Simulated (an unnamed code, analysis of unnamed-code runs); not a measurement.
# KS(100): segregation of Tl_K

How does the energy of Tl_K change with depth under the (100) face of KS? Model: a cell of 48 host atoms with 1 K taken out and 1 Tl put in, a symmetric slab with vacuum.

Main program and level: unnamed code; plane-wave PAW DFT, PBE; a slab with vacuum, neutral defects.

### Step 1. The starting structure

The cell holds 48 atoms: 23 K, 1 Tl and 24 S. Its edges and angles: a = 11.692 Å, b = 8.513 Å, c = 26.000 Å, α = 90.0°, β = 90.0°, γ = 90.0°. It derives from KS (space group P-62m), repeated 2×1×1. Vacuum lies along c. Nearest the centre at fractional (0.250, 0.468, 0.741): Tl8 at 0.00 Å, S22 at 3.02 Å, S21 at 3.02 Å, S23 at 3.21 Å, S24 at 3.22 Å, K10 at 4.02 Å, K34 at 4.02 Å, K7 at 4.40 Å.

Coordinates:

```xyz
48
Lattice="0.0000 11.6923 0.0000 -8.5125 0.0000 0.0000 0.0000 0.0000 26.0000" Properties=species:S:1:pos:R:3
K    -3.3060    2.9214    9.2808
K    -7.8843    2.9233   11.8671
K    -8.2397    2.9252    6.7110
K    -0.5146   -0.0017    9.3627
K    -4.8898    0.0023    6.9670
K    -5.0597    0.0021   11.4819
K    -7.5596    2.9208   16.7088
Tl   -3.9814    2.9223   19.2770
K    -3.6262    2.9240   14.1207
K    -4.7720    0.0021   16.6303
K    -0.8020    0.0030   14.5114
K    -0.6373   -0.0036   19.0371
S    -2.1059    4.7778    6.9363
S    -2.0975    1.0650    6.9268
S    -2.1211    1.0762   11.8545
S    -2.1205    4.7678   11.8551
S    -6.3867    1.8547    9.1111
S    -6.3814    3.9930    9.1053
S    -6.3784    4.7720   14.1348
S    -6.3780    1.0781   14.1381
S    -6.3584    1.0662   19.0656
S    -6.3604    4.7712   19.0541
S    -2.1228    1.8539   16.8869
S    -2.1248    3.9922   16.8762
K    -3.3062    8.7667    9.2883
K    -7.8881    8.7692   11.8684
K    -8.2363    8.7699    6.7163
K    -0.5154    5.8471    9.3619
K    -4.8941    5.8498    6.9549
K    -5.0590    5.8446   11.4773
K    -7.5636    8.7678   16.7083
K    -3.9848    8.7666   19.2790
K    -3.6313    8.7714   14.1254
K    -4.7678    5.8457   16.6280
K    -0.8004    5.8472   14.5094
K    -0.6371    5.8425   19.0308
S    -2.1037   10.6186    6.9373
S    -2.1015    6.9165    6.9262
S    -2.1233    6.9195   11.8543
S    -2.1243   10.6162   11.8538
S    -6.3853    7.7003    9.1123
S    -6.3809    9.8386    9.1106
S    -6.3809   10.6184   14.1372
S    -6.3775    6.9238   14.1362
S    -6.3590    6.9102   19.0603
S    -6.3616   10.6196   19.0582
S    -2.1262    7.7029   16.8844
S    -2.1298    9.8415   16.8790
```

The cell's shortest repeat is 8.5 Å.

### Step 2. The clean slab

The slab is cut stoichiometric, symmetric and without a dipole, at the in-plane lattice of the database's bulk structure, and all its atoms relax. Miller indices refer to pymatgen's conventional standard cell, whose axes can be ordered otherwise than in the space-group symbol.

File slab/input.yaml:

```yaml
crystal:
  lattice:
    - [0.0, 5.84614, 0.0]
    - [-8.512544, 0.0, 0.0]
    - [0.0, 0.0, 26.0]
  atoms:
    - { symbol: K, position: [0.5, 0.3921359, 0.3582292] }
    - { symbol: K, position: [0.5, 0.928932, 0.4596986] }
    - { symbol: K, position: [0.5, 0.928932, 0.2567599] }
    - { symbol: K, position: [0.0, 0.0571433, 0.3582292] }
    - { symbol: K, position: [0.0, 0.5964284, 0.2711414] }
    - { symbol: K, position: [0.0, 0.5964284, 0.4453171] }
    - { symbol: K, position: [0.5, 0.8921359, 0.6417708] }
    - { symbol: K, position: [0.5, 0.428932, 0.7432401] }
    - { symbol: K, position: [0.5, 0.428932, 0.5403014] }
    - { symbol: K, position: [0.0, 0.5571433, 0.6417708] }
    - { symbol: K, position: [0.0, 0.0964284, 0.5546829] }
    - { symbol: K, position: [0.0, 0.0964284, 0.7288586] }
    - { symbol: S, position: [0.8177608, 0.25, 0.2637154] }
    - { symbol: S, position: [0.1822392, 0.25, 0.2637154] }
    - { symbol: S, position: [0.1822392, 0.25, 0.4527431] }
    - { symbol: S, position: [0.8177608, 0.25, 0.4527431] }
    - { symbol: S, position: [0.3190239, 0.75, 0.3582292] }
    - { symbol: S, position: [0.6809761, 0.75, 0.3582292] }
    - { symbol: S, position: [0.8177608, 0.75, 0.5472569] }
    - { symbol: S, position: [0.1822392, 0.75, 0.5472569] }
    - { symbol: S, position: [0.1822392, 0.75, 0.7362846] }
    - { symbol: S, position: [0.8177608, 0.75, 0.7362846] }
    - { symbol: S, position: [0.3190239, 0.25, 0.6417708] }
    - { symbol: S, position: [0.6809761, 0.25, 0.6417708] }
basis:
  ecutwfc: 420
  xc_grid: 2
hamiltonian:
  xc: pbe
  pseudopotentials: { kind: paw, paw: { folder: soft_1 } }
kpoints:
  mp_grid: { grid: [4, 2, 1] }
scf:
  occupations: { method: fermi_dirac, width: 0.01 }
  max_iter: 100
relax:
  f_tol: 0.01
  max_steps: 100
  random_displacement: { amplitude: 0.03, seed: 6625 }
output:
  forces: true
  eigenvalues: true
```

The run is started by

```console
dft run input.yaml --threads 32 --pin off --max-ram 84787MiB --backend cuda --events-out ev --progress --plain --runs-dir out --max-vram 78GiB
```

Numbers of over 12 decimals in the logs are rounded to 6 here.

Output:

```text
[...]
Engine: dft, aarch64-unknown-linux-gnu
[...]
Pseudopotential: K, paw, valence charge 9, recommended cutoff 420 eV (normal), soft_1/K.paw
Pseudopotential: S, paw, valence charge 6, recommended cutoff 420 eV (normal), soft_1/S.paw
Functional definition: PBE
[...]
Crystal: 24 atoms, lattice volume = 1293.904 Å³
Basis set: ecut = 420 eV, 25317 PW (Γ), exchange–correlation on 80×120×360 points (8 copies of the dense FFT grid, shifted against one another)
Bands: 114, of which v1, the nominal top of the filled ones, is band 90 counted from 1 (89 counted from 0)
[...]
k-points: 6 of 8 (time reversal used)
[...]
Functional: x = pbe(κ = 0.804, μ = 0.219515), c = pbe(β = 0.066725)
[...]
preconditioner: auto → Resta (q_TF=auto, 1.964 Å⁻¹)  ε∞=2.1  [insulator: Δε(μ)=0.895 eV  Ē_g=12.465 eV  σ=0.010 eV  W_gap=1.00  n_scr=166 (ndim 8)  ℏωp=12.9 eV  f_vac=0.442  D(μ)=0.00/eV (n_scr^D=0)   [...]
[...]
SCF iter   5: F=-29298.758376 eV  HF=-29298.758374 eV  |F-HF|=1.93e-6  |Δ(HF+E_count)|=   5.09e-5  Δρ=2.23e-5  dr2=9.62e-6  ethr=1.55e-8  ⟨swp⟩=16.3  Hψ=3798  notcnv=0
SCF 2 converged in 5 iterations: F = -29298.758376 eV  dr2 = 9.62e-6
[...]
SCF 5 converged in 3 iterations: F = -29298.837380 eV  dr2 = 4.20e-9
relax step   5: F+E_penalty+E_count = -29298.83737975 eV  Δ(F+E_penalty+E_count) = -2.601e-8 eV  max|allowed force component| = 5.158e-3 eV/Å  Δτ_max = 0.0000 Å  (3 SCF iters, accepted)
SCF converged after 3 iterations
[...]
--- Relaxed structure (5 steps of the walk, 5 accepted, 0 SCFs on fresh bases) ---
[...]
```

Elapsed: 3.9 s, on 1 × NVIDIA GB200 with 32 threads of Arm Neoverse V2, shared host; peak memory 1.2 GiB.

Relaxation path:

```tsv
step	energy less that of the first step (eV)	largest force component (eV/Å)
1	0.0000	0.6689
2	-0.4507	0.2877
3	-0.5279	0.0520
4	-0.5297	0.0052
5	-0.5297	0.0052
```

The atoms that moved most (Å, from the sites as typed, ahead of the random displacement, the mean shift of all atoms taken out):

```tsv
atom	dx	dy	dz	length
K3	-0.326	-0.001	0.043	0.328
K8	-0.324	0.001	-0.043	0.327
K12	0.193	0.001	0.083	0.210
K5	0.191	-0.002	-0.083	0.208
S17	0.004	-0.013	-0.198	0.198
S24	0.005	0.012	0.198	0.198
S23	0.004	-0.010	0.198	0.198
S18	0.003	0.010	-0.198	0.198
```

Final coordinates:

```xyz
24
Lattice="0.0000 5.8461 0.0000 -8.5125 0.0000 0.0000 0.0000 0.0000 26.0000" Properties=species:S:1:pos:R:3
K    -3.3059    2.9225    9.2832
K    -7.8887    2.9219   11.8678
K    -8.2362    2.9221    6.7142
K    -0.5145   -0.0014    9.3642
K    -4.8894   -0.0022    6.9622
K    -5.0619   -0.0012   11.4820
K    -7.5617    2.9246   16.7088
K    -3.9782    2.9235   19.2772
K    -3.6326    2.9223   14.1235
K    -4.7703   -0.0004   16.6274
K    -0.8055    0.0001   14.5094
K    -0.6314    0.0008   19.0295
S    -2.0993    4.7773    6.9285
S    -2.1012    1.0696    6.9323
S    -2.1260    1.0747   11.8534
S    -2.1259    4.7690   11.8536
S    -6.3835    1.8521    9.1119
S    -6.3844    3.9903    9.1121
S    -6.3823    4.7695   14.1384
S    -6.3821    1.0753   14.1381
S    -6.3557    1.0717   19.0576
S    -6.3536    4.7793   19.0649
S    -2.1267    1.8544   16.8796
S    -2.1263    3.9926   16.8796
```

With the common shift taken out, atoms move by up to 0.33 Å from the bulk-cut sites, and by up to 0.20 Å along the normal.

On a dense mesh the slab's energy differs by under 1 meV an atom, so the sampling is kept; the layers are compared at one sampling, where most of this error should cancel, which was not tested.

### Step 3. Does the supercell reconstruct?

The clean supercell is relaxed from displaced atoms, since a reconstruction that only the larger cell allows would otherwise be counted to the defect.

File pristine.relax/input.yaml:

```yaml
crystal:
  lattice:
    - [0.0, 11.69228, 0.0]
    - [-8.512544, 0.0, 0.0]
    - [0.0, 0.0, 26.0]
  atoms:
    - { symbol: K, position: [0.24994789, 0.38835678, 0.35704426] }
    - { symbol: K, position: [0.24990273, 0.92670912, 0.45645495] }
    - { symbol: K, position: [0.24992085, 0.96754105, 0.25823729] }
    - { symbol: K, position: [-0.00012034, 0.0604376, 0.36015976] }
[... 38 atom lines left out ...]
    - { symbol: S, position: [0.90792115, 0.74975499, 0.5437859] }
    - { symbol: S, position: [0.59196765, 0.74973353, 0.54377158] }
    - { symbol: S, position: [0.5916546, 0.74663292, 0.73298476] }
    - { symbol: S, position: [0.90875661, 0.74637702, 0.73326386] }
    - { symbol: S, position: [0.65859864, 0.24983679, 0.64921363] }
    - { symbol: S, position: [0.84147419, 0.24978056, 0.64921625] }
basis:
  ecutwfc: 420
  xc_grid: 2
hamiltonian:
  xc: pbe
  pseudopotentials: { kind: paw, paw: { folder: soft_1 } }
kpoints:
  mp_grid: { grid: [2, 2, 1] }
scf:
  occupations: { method: fermi_dirac, width: 0.01 }
  max_iter: 80
output:
  forces: true
relax:
  f_tol: 0.015
  max_steps: 80
  random_displacement: { amplitude: 0.05, seed: 6634 }
```

Output:

```text
[...]
Crystal: 48 atoms, lattice volume = 2587.807 Å³
Basis set: ecut = 420 eV, 50629 PW (Γ), exchange–correlation on 160×120×360 points (8 copies of the dense FFT grid, shifted against one another)
Bands: 228, of which v1, the nominal top of the filled ones, is band 180 counted from 1 (179 counted from 0)
[...]
k-points: 4
[...]
relax step   1: F+E_penalty+E_count = -58597.42121371 eV  Δ(F+E_penalty+E_count) = +0.000e0 eV  max|allowed force component| = 1.201e0 eV/Å  Δτ_max = 0.0000 Å  (8 SCF iters, dr2 threshold 5.63e-6 eV,  [...]
[...]
SCF iter   1: F=—  HF=-58597.682610 eV  |F-HF|=—  |Δ(HF+E_count)|=         —  Δρ=1.37e-3  dr2=4.25e-2  ethr=1.14e-4  ⟨swp⟩=4.8  Hψ=2077  notcnv=0  defer=160
[...]
SCF iter   5: F=-58597.674525 eV  HF=-58597.674522 eV  |F-HF|=3.33e-6  |Δ(HF+E_count)|=   7.72e-6  Δρ=1.77e-5  dr2=7.31e-6  ethr=2.10e-9  ⟨swp⟩=3.5  Hψ=3437  notcnv=0
[...]
SCF 4 converged in 4 iterations: F = -58597.674527 eV  dr2 = 3.07e-8
relax step   4: F+E_penalty+E_count = -58597.67452687 eV  Δ(F+E_penalty+E_count) = -1.918e-6 eV  max|allowed force component| = 9.052e-3 eV/Å  Δτ_max = 0.0000 Å  (4 SCF iters, accepted)
SCF converged after 4 iterations
[...]
--- Relaxed structure (4 steps of the walk, 4 accepted, 0 SCFs on fresh bases) ---
[...]
```

Run time: 3.3 s. Hardware: 1 × NVIDIA GB200 with 32 threads; peak memory 1.3 GiB.

Atoms end at most 0.02 Å from the small cell's positions, so the small cell's structure is at least a local minimum.

(Continued in part 2 of 2.)

[Logs are printed without paths, hosts, clocks, repeated set-up lines and the standing remarks that a program may print on its own settings, such as how far it seeks lower states.]

[Hosts, paths, dates, database ids (printed as entryN), source tags and the programs' standing remarks are cut or masked in the printed files.]

[Maps of the electrostatic potential energy from the unnamed code leave out the sawtooth potential of an applied field or a dipole correction, so their vacuum need not be flat.]
